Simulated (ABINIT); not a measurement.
# AlN (P6_3mc): G0W0 in ABINIT against the wavefunction cutoff in GW, part 2 of 2

Aim: move the wavefunction cutoff in GW of a G0W0 run on AlN (P6_3mc) over a wide range.

ABINIT 10.8.3; LDA and many-body steps on it, plane waves. Known limits of the many-body steps: not at the basis limit; coarse k mesh.

So far. Step 2 (Screening, 3×3×2 mesh, 39 bands, screening to 130.6 eV): Local fields lower ε∞ by 8 %. On a Γ-centred mesh this coarse the value itself is usually too large, while a short band sum pulls it down. Step 5 (18 Ha): The gap on the mesh goes from 4.26 eV to 5.54 eV, a correction of +1.29 eV.

The database entry behind the starting cell differs from later determinations by our own check (inner coordinate u about 0.002 short), so it need not match the best structure at ambient conditions.

### 7. 27 Ha

This step: G0W0 on LDA, plane waves, norm-conserving pseudopotentials.

run.abi reads:

```
acell 3*1.0 Angstrom
rprim 
  3.113000000011 -0.000000000003 0.000000000000
  -1.556500000003 2.695937081992 0.000000000000
  0.000000000000 0.000000000000 4.981000000000
ntypat 2
znucl 13 7
natom 4
typat 1 1 2 2
xred 
  0.333333333333 0.666666666667 0.000000000000
  0.666666666667 0.333333333333 0.500000000000
  0.333333333333 0.666666666667 0.380000000000
  0.666666666667 0.333333333333 0.880000000000
pp_dirpath "pseudos"
pseudos "Al.upf, N.upf"
ecut 36
ngkpt 3 3 2
nshiftk 1
shiftk 0 0 0
kptopt 1
chksymbreak 0
istwfk *1
occopt 1
irdwfk 1
optdriver 4
nband 39
gwcalctyp 0
ecutsigx 27
symsigma 1
nkptgw 1
kptgw 
  0.0000000000 0.0000000000 0.0000000000
bdgw 
  6 10
ecuteps 4.8
irdscr 1
ppmodel 1
ecutwfn 27
indata_prefix "in"
outdata_prefix "out"
tmpdata_prefix "tmp"
```

Started as:

```console
$ OMP_NUM_THREADS=1 mpirun -n 4 abinit run.abi > log
```

Output:

```text
.Version 10.8.3 of ABINIT. v10.8.2 released Aug 2026.

 Symmetries : space group P6_3 m c (#186); Bravais hP (primitive hexag.)
[... echo of the input left out ...]
== DATASET  1 ==================================================================
-   mpi_nproc: 4, omp_nthreads: 1 (-1 if OMP is not activated)

--- !DatasetInfo
iteration_state: {dtset: 1, }
dimensions: {natom: 4, nkpt: 6, mband: 39, nsppol: 1, nspinor: 1, nspden: 1, mpw: 1896, }
cutoff_energies: {ecut:  27.0, pawecutdg:  -1.0, }
[...]
8   5.659 -16.918 -20.707   3.662   0.794  -0.259 -17.018  -0.100   5.559
        9   9.914 -12.732  -7.789  -3.461   0.819  -0.221 -11.518   1.214  11.128
       10  12.222 -11.069  -5.601  -3.869   0.828  -0.207  -9.744   1.325  13.547

== END DATASET(S) ==============================================================
================================================================================

 -outvars: echo values of variables after computation  --------
           etotal      0.0000000000E+00
            nband          39
             nkpt           6
          spgroup         186
 [... the other variables as echoed above ...]

 Calculation completed.
```

Wall time 2.4 s (4 MPI ranks of Arm Neoverse V1, shared host); peak memory 0.09 GiB.

This step gave:

```yaml
g0w0_gap_on_the_points_computed: 5.569 eV
starting_gap_on_the_mesh: 4.255 eV
k_of_the_valence_top: 0, 0, 0
k_of_the_conduction_bottom: 0, 0, 0
least_direct_g0w0_gap_on_the_computed_points: 5.569 eV
```

Against the run before, the gap moves by +0.027 eV.

### 8. Screening, 3×3×2 mesh, 39 bands, screening to 130.6 eV

This step: RPA screening on LDA, plane waves, norm-conserving pseudopotentials.

run.abi: that of step 7 with these lines changed.

```diff
@@ -25,16 +25,8 @@
 irdwfk 1
-optdriver 4
+optdriver 3
 nband 39
-gwcalctyp 0
-ecutsigx 27
-symsigma 1
-nkptgw 1
-kptgw 
-  0.0000000000 0.0000000000 0.0000000000
-bdgw 
-  6 10
 ecuteps 4.8
-irdscr 1
-ppmodel 1
-ecutwfn 27
+inclvkb 2
+awtr 1
+symchi 1
 indata_prefix "in"
```

Output:

```text
.Version 10.8.3 of ABINIT. v10.8.2 released Aug 2026.

 Symmetries : space group P6_3 m c (#186); Bravais hP (primitive hexag.)
[... echo of the input left out ...]
== DATASET  1 ==================================================================
-   mpi_nproc: 4, omp_nthreads: 1 (-1 if OMP is not activated)

--- !DatasetInfo
iteration_state: {dtset: 1, }
dimensions: {natom: 4, nkpt: 6, mband: 39, nsppol: 1, nspinor: 1, nspden: 1, mpw: 2934, }
cutoff_energies: {ecut:  36.0, pawecutdg:  -1.0, }
[...]
--------------------------------------------------------------------------------
[... chi0 elements left out ...]
 For q-point:  0.000010 0.000020 0.000030
  dielectric constant =   4.9952
  dielectric constant without local fields =   5.4532

  Average fulfillment of the sum rule on Im[epsilon] for q-point    1 :     50.91  [%]
[... wings left out ...]
  q-point number  2        q = ( 0.333333, 0.000000, 0.000000) [r.l.u.]
--------------------------------------------------------------------------------
[... chi0 elements left out ...]
  Average fulfillment of the sum rule on Im[epsilon] for q-point    2 :     61.53  [%]

 [... 4 further q-points ...]
```

Run time: 3.6 s. Hardware: 4 MPI ranks; peak memory 0.39 GiB; 14 s of CPU time.

This step gave:

- ε∞ with local fields, on this mesh, along the program's q direction: 4.995
- the same without local fields: 5.453
- plasma frequency: 22.97 eV
- plane waves in the screening matrix: 135

### 9. 36 Ha

This step: G0W0 on LDA, plane waves, norm-conserving pseudopotentials.

run.abi: that of step 8 with these lines changed.

```diff
@@ -25,8 +25,15 @@
 irdwfk 1
-optdriver 3
+optdriver 4
 nband 39
+gwcalctyp 0
+ecutsigx 36
+symsigma 1
+nkptgw 1
+kptgw 
+  0.0000000000 0.0000000000 0.0000000000
+bdgw 
+  6 10
 ecuteps 4.8
-inclvkb 2
-awtr 1
-symchi 1
+irdscr 1
+ppmodel 1
 indata_prefix "in"
```

Output:

```text
.Version 10.8.3 of ABINIT. v10.8.2 released Aug 2026.

 Symmetries : space group P6_3 m c (#186); Bravais hP (primitive hexag.)
[... echo of the input left out ...]
== DATASET  1 ==================================================================
-   mpi_nproc: 4, omp_nthreads: 1 (-1 if OMP is not activated)

--- !DatasetInfo
iteration_state: {dtset: 1, }
dimensions: {natom: 4, nkpt: 6, mband: 39, nsppol: 1, nspinor: 1, nspden: 1, mpw: 2934, }
cutoff_energies: {ecut:  36.0, pawecutdg:  -1.0, }
[...]
8   5.659 -16.916 -20.711   3.662   0.794  -0.259 -17.022  -0.106   5.553
        9   9.914 -12.734  -7.790  -3.460   0.819  -0.221 -11.519   1.215  11.129
       10  12.222 -11.070  -5.601  -3.868   0.828  -0.207  -9.744   1.325  13.547

== END DATASET(S) ==============================================================
================================================================================

 -outvars: echo values of variables after computation  --------
           etotal      0.0000000000E+00
            nband          39
             nkpt           6
          spgroup         186
 [... the other variables as echoed above ...]

 Calculation completed.
```

Wall time 2.5 s (4 MPI ranks); peak memory 0.1 GiB.

This step gave:

- G0W0 gap on the points computed: 5.576 eV
- starting gap on the mesh: 4.255 eV
- k of the valence top: 0, 0, 0
- k of the conduction bottom: 0, 0, 0
- least direct G0W0 gap on the computed points: 5.576 eV

Against the run before, the gap moves by +0.007 eV.

### 10. The runs together

Times are wall times on 4 MPI ranks of Arm Neoverse V1, shared host, good to a factor of about two. A run's time includes the screening step that it read.

```csv
run,mesh,bands,screening cutoff (eV),DFT gap (eV),gap on the mesh (eV),direct (eV),ε∞ used,time
10.8 Ha,3×3×2,39,130.6,4.255,5.451,5.451,5.21,4.7 s
18 Ha,3×3×2,39,130.6,4.255,5.542,5.542,5.04,5.2 s
27 Ha,3×3×2,39,130.6,4.255,5.569,5.569,5.00,5.3 s
36 Ha,3×3×2,39,130.6,4.255,5.576,5.576,5.00,6.1 s
```

### 11. Results

```
10.8 Ha      : 5.451 eV
18 Ha        : 5.542 eV
27 Ha        : 5.569 eV
36 Ha        : 5.576 eV
known limits : not at the basis limit; coarse k mesh
```

What this shows: The setting moved: wavefunction cutoff in GW. From 10.8 Ha to 36 Ha the gap moves by +0.12 eV. It holds to 0.03 eV from 27 Ha on. Bands and screening cutoff are coupled, so a series along one setting does not show full convergence. The exchange cutoff follows the wavefunction cutoff here. Bands and cutoff are finite, so the gap is not at the basis limit. The miss can reach some tenths of an eV and take either sign; the mesh is an error of its own. In the G0W0 runs levels were corrected at 1 k point alone, so a gap called «on the mesh» is the least over those, and an edge elsewhere would be missed. The 3×3×2 mesh is coarse for this cell, which bears on the long-range parts of exchange and screening.

[Paths, hosts, dates, memory and timing lines, banners, echoed tables and standing remarks are left out of the program output.]

[Logs are printed without paths, hosts, clocks, repeated set-up lines and the standing remarks that a program may print on its own settings, such as how far it seeks lower states.]

[Runs of the session that timed out or met a known fault of the program may be left out.]

[Hosts, paths, dates, database ids (printed as entryN), source tags and the programs' standing remarks are cut or masked in the printed files.]

[G0W0 gaps are taken among the corrected bands and points alone; a level outside them can change the order at an edge.]

[Where the unnamed code stands beside ABINIT at settings called matched, ABINIT's density can come from a denser mesh and the files from another edition; pairs whose starting gaps differed by over 0.03 eV were left out, so agreement reads better than it is.]
